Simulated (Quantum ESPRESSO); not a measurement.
# ZrO2 (Cubic zirconia): phonons under pressure, with a fit

Aim: pressure coefficients and Grüneisen parameters of the optical modes of ZrO2 (Cubic zirconia).

Program: Quantum ESPRESSO 7.5. Level of theory: DFT LDA, scalar-relativistic, plane waves, PseudoDojo norm-conserving pseudopotentials. Results are calculated unless marked as measured.

The database entry behind the starting cell differs from later determinations by our own check (about 0.5 % short), so it need not match the best structure at ambient conditions.

### Step 1. The relaxed structure

It takes space group Fm-3m (No. 225, cubic). The conventional cell has a = 5.024 Å, b = 5.024 Å, c = 5.024 Å, α = 90.00°, β = 90.00°, γ = 90.00°. Zr has 8 O at 2.18 Å nearest. O has 4 Zr at 2.18 Å nearest. Farther neighbours and most contacts between anions are not listed.

Coordinates:

```xyz
3
Lattice="-2.5122 0.0000 2.5122 0.0000 2.5122 2.5122 -2.5122 2.5122 0.0000" Properties=species:S:1:pos:R:3 pbc="T T T"
Zr    0.0000    0.0000    0.0000
O    -3.7682    3.7682    3.7682
O    -1.2561    1.2561    1.2561
```

This is the cell after its relaxation at this level of theory, not the database cell from which that began.

### Step 2. Runs at several pressures

At each target pressure cell and atoms are relaxed, then the response at Γ is solved (no LO-TO term, no sum rule). Modes are followed by their symmetry labels, the optical ones numbered from below. Cutoff 92 Ry, k mesh 8×8×8. The relaxations use a cutoff a fifth higher.

From the response at 20 GPa:

What it wrote:

```text
[banners, grids, parts of the stress and lines that vanish by symmetry left out]
Program PHONON v.7.5
     Reading xml data from directory:

[...]
Exchange-correlation= PW
                           (   1   4   0   0   0   0   0)
[...]
kinetic-energy cut-off    =      92.0000  Ry
     charge density cut-off    =     368.0000  Ry
     convergence threshold     =      1.0E-18
[...]
Exchange-correlation= PW
                           (   1   4   0   0   0   0   0)
[...]
q = (   0.0000000   0.0000000   0.0000000 )
     49 Sym.Ops. (with q -> -q+G )
     G cutoff =  402.4843  (  23973 G-vectors)     FFT grid: ( 45, 45, 45)
     number of k points=    29
[...]
Mode symmetry, O_h (m-3m)  point group:
[...]
Dielectric constant
[...]
End of electric fields calculation
          Dielectric constant in cartesian axis
          (       5.724134777      -0.000000000       0.000000000 )
          (      -0.000000000       5.724134777       0.000000000 )
          (      -0.000000000       0.000000000       5.724134777 )
          Effective charges (d Force / dE) in cartesian axis without acoustic sum rule applied (asr)
           atom    1  Zr    Mean Z*:        5.76694
      Ex  (        5.76694        0.00000        0.00000 )
      Ey  (        0.00000        5.76694       -0.00000 )
      Ez  (        0.00000       -0.00000        5.76694 )
           atom    2  O     Mean Z*:       -2.88333
      Ex  (       -2.88333        0.00000       -0.00000 )
      Ey  (        0.00000       -2.88333       -0.00000 )
      Ez  (        0.00000       -0.00000       -2.88333 )
           atom    3  O     Mean Z*:       -2.88333
      Ex  (       -2.88333        0.00000        0.00000 )
      Ey  (        0.00000       -2.88333       -0.00000 )
      Ez  (        0.00000       -0.00000       -2.88333 )
          Effective charges Sum: Mean:        0.00028
[...]
Effective charges (d Force / dE) in cartesian axis with asr applied:
           atom    1  Zr    Mean Z*:        5.76684
[...]
atom    2  O     Mean Z*:       -2.88342
[...]
atom    3  O     Mean Z*:       -2.88342
[...]
Representation #   1 modes #   1   2   3
[...]
End of self-consistent calculation
     Convergence has been achieved
     Representation #   2 modes #   4   5   6
[...]
End of self-consistent calculation
     Convergence has been achieved
     Representation #   3 modes #   7   8   9
[...]
End of self-consistent calculation
     Convergence has been achieved
[...]
Dielectric constant in cartesian axis
          (       5.724134777      -0.000000000       0.000000000 )
          (      -0.000000000       5.724134777       0.000000000 )
          (      -0.000000000       0.000000000       5.724134777 )
          Effective charges (d Force / dE) in cartesian axis without acoustic sum rule applied (asr)
           atom    1  Zr    Mean Z*:        5.76694
      Ex  (        5.76694        0.00000        0.00000 )
      Ey  (        0.00000        5.76694       -0.00000 )
      Ez  (        0.00000       -0.00000        5.76694 )
           atom    2  O     Mean Z*:       -2.88333
      Ex  (       -2.88333        0.00000       -0.00000 )
      Ey  (        0.00000       -2.88333       -0.00000 )
      Ez  (        0.00000       -0.00000       -2.88333 )
           atom    3  O     Mean Z*:       -2.88333
      Ex  (       -2.88333        0.00000        0.00000 )
      Ey  (        0.00000       -2.88333       -0.00000 )
      Ez  (        0.00000       -0.00000       -2.88333 )
          Effective charges Sum: Mean:        0.00028
[...]
Effective charges (d Force / dE) in cartesian axis with asr applied:
           atom    1  Zr    Mean Z*:        5.76684
[...]
atom    2  O     Mean Z*:       -2.88342
[...]
atom    3  O     Mean Z*:       -2.88342
[...]
q = (    0.000000000   0.000000000   0.000000000 )
[...]
freq (    1) =      -0.002812 [THz] =      -0.093783 [cm-1]
     freq (    2) =      -0.002812 [THz] =      -0.093783 [cm-1]
     freq (    3) =      -0.002812 [THz] =      -0.093783 [cm-1]
     freq (    4) =      10.028815 [THz] =     334.525265 [cm-1]
     freq (    5) =      10.028815 [THz] =     334.525265 [cm-1]
     freq (    6) =      10.028815 [THz] =     334.525265 [cm-1]
     freq (    7) =      19.232280 [THz] =     641.519823 [cm-1]
     freq (    8) =      19.232280 [THz] =     641.519823 [cm-1]
     freq (    9) =      19.232280 [THz] =     641.519823 [cm-1]
[...]
Mode symmetry, O_h (m-3m)  point group:
     freq (   1-   3) =         -0.1  [cm-1]   --> T_1u G_15  G_4- I
     freq (   4-   6) =        334.5  [cm-1]   --> T_1u G_15  G_4- I
     freq (   7-   9) =        641.5  [cm-1]   --> T_2g G_25' G_5+ R

   JOB DONE.
```

The run near 16.0 GPa is held back.

```csv
pressure (GPa),volume (Å³/atom),T1u (cm⁻¹),T2g (cm⁻¹)
-4.00,10.732,247.78,569.41
0.00,10.569,264.99,582.80
4.00,10.419,280.80,595.53
8.00,10.279,295.51,607.73
12.00,10.148,309.30,619.43
16.00,10.026,?,?
20.00,9.910,334.53,641.52
```

### Step 3. The fit

With u = ln(V/V₀), counted from the first relaxed cell, a cubic through P(u) has the slope −B at u = 0, which gives B = 271 GPa. Polynomials ln ω = ln ω₀ − γ u + c u² + d u³ through the other rows give γ, and the pressure coefficient is dω/dP = γ ω₀ / B. The held-back run has u = -0.0528.

```csv
mode,ω₀ (cm⁻¹),γ,c,d,dω/dP (cm⁻¹/GPa),secant from -4 to 4 GPa,predicted at 16.0 GPa
T1u,265.0,4.218,-11.58,-35.1,4.12,4.13,322.2
T2g,582.8,1.518,-0.45,-0.1,3.26,3.27,630.7
```

### Step 4. The run that was held back

What it wrote:

```text
[banners, grids, parts of the stress and lines that vanish by symmetry left out]
[banner, memory and clock lines left out]
Program PHONON v.7.5

[...]
Exchange-correlation= PW
                           (   1   4   0   0   0   0   0)
[...]
kinetic-energy cut-off    =      92.0000  Ry
     charge density cut-off    =     368.0000  Ry
     convergence threshold     =      1.0E-18
[...]
Exchange-correlation= PW
                           (   1   4   0   0   0   0   0)
[...]
q = (   0.0000000   0.0000000   0.0000000 )
     49 Sym.Ops. (with q -> -q+G )
     G cutoff =  405.6156  (  24213 G-vectors)     FFT grid: ( 45, 45, 45)
     number of k points=    29
[...]
Mode symmetry, O_h (m-3m)  point group:
[...]
Dielectric constant
[...]
End of electric fields calculation
          Dielectric constant in cartesian axis
          (       5.730046680       0.000000000       0.000000000 )
          (       0.000000000       5.730046680       0.000000000 )
          (       0.000000000       0.000000000       5.730046680 )
          Effective charges (d Force / dE) in cartesian axis without acoustic sum rule applied (asr)
           atom    1  Zr    Mean Z*:        5.76175
      Ex  (        5.76175        0.00000        0.00000 )
      Ey  (        0.00000        5.76175        0.00000 )
      Ez  (        0.00000        0.00000        5.76175 )
           atom    2  O     Mean Z*:       -2.88073
      Ex  (       -2.88073       -0.00000       -0.00000 )
      Ey  (       -0.00000       -2.88073        0.00000 )
      Ez  (       -0.00000        0.00000       -2.88073 )
[...]
(       0.000000000       0.000000000       5.730046680 )
          Effective charges (d Force / dE) in cartesian axis without acoustic sum rule applied (asr)
           atom    1  Zr    Mean Z*:        5.76175
      Ex  (        5.76175        0.00000        0.00000 )
      Ey  (        0.00000        5.76175        0.00000 )
      Ez  (        0.00000        0.00000        5.76175 )
           atom    2  O     Mean Z*:       -2.88073
      Ex  (       -2.88073       -0.00000       -0.00000 )
      Ey  (       -0.00000       -2.88073        0.00000 )
      Ez  (       -0.00000        0.00000       -2.88073 )
           atom    3  O     Mean Z*:       -2.88073
      Ex  (       -2.88073       -0.00000        0.00000 )
      Ey  (       -0.00000       -2.88073        0.00000 )
      Ez  (       -0.00000        0.00000       -2.88073 )
          Effective charges Sum: Mean:        0.00029
[...]
Effective charges (d Force / dE) in cartesian axis with asr applied:
           atom    1  Zr    Mean Z*:        5.76165
[...]
atom    2  O     Mean Z*:       -2.88083
[...]
atom    3  O     Mean Z*:       -2.88083
[...]
q = (    0.000000000   0.000000000   0.000000000 )
[...]
freq (    1) =       0.038242 [THz] =       1.275628 [cm-1]
     freq (    2) =       0.038242 [THz] =       1.275628 [cm-1]
     freq (    3) =       0.038242 [THz] =       1.275628 [cm-1]
     freq (    4) =       9.661081 [THz] =     322.258959 [cm-1]
     freq (    5) =       9.661081 [THz] =     322.258959 [cm-1]
     freq (    6) =       9.661081 [THz] =     322.258959 [cm-1]
     freq (    7) =      18.907308 [THz] =     630.679910 [cm-1]
     freq (    8) =      18.907308 [THz] =     630.679910 [cm-1]
     freq (    9) =      18.907308 [THz] =     630.679910 [cm-1]
[...]
Mode symmetry, O_h (m-3m)  point group:
     freq (   1-   3) =          1.3  [cm-1]   --> T_1u G_15  G_4- I
     freq (   4-   6) =        322.3  [cm-1]   --> T_1u G_15  G_4- I
     freq (   7-   9) =        630.7  [cm-1]   --> T_2g G_25' G_5+ R
```

It gives 322.26 (T1u) and 630.68 (T2g) cm⁻¹; the largest miss is 0.03 cm⁻¹.

### Step 5. Results

```
pressure coefficient of T1u : 4.12 cm⁻¹/GPa
pressure coefficient of T2g : 3.26 cm⁻¹/GPa
bulk modulus                : 271 GPa
```

What this shows: Of the modes listed, the T1u mode of ZrO2 (Cubic zirconia) shifts most, by 4.1 cm⁻¹ a GPa at zero pressure. All listed modes stiffen under pressure. These are harmonic values at zero temperature for the structure held in this symmetry; a run at Γ can't show instabilities elsewhere in the zone, and a change of phase was not looked for.

Wall times in the study that this comes from, which may hold more runs than are used here (LDA, ZrO2, 3 atoms, k-mesh 8×8×8, cutoff 92 Ry), all on 4 MPI ranks of Arm Neoverse N1, shared host:

| program | run | runs | wall time |
| --- | --- | --- | --- |
| Quantum ESPRESSO's pw.x | SCF | 7 | 23 to 29 s each |
| Quantum ESPRESSO's ph.x | phonons by linear response | 7 | 8.4 to 9 min each |

Each time is that of one step. Some steps read the files of earlier runs, which need not all be listed here.

[Host names and launcher messages were left out of these logs when they were recorded.]

[Logs are printed without paths, hosts, clocks, repeated set-up lines and the standing remarks that a program may print on its own settings, such as how far it seeks lower states.]

[Hosts, paths, dates, database ids (printed as entryN), source tags and the programs' standing remarks are cut or masked in the printed files.]
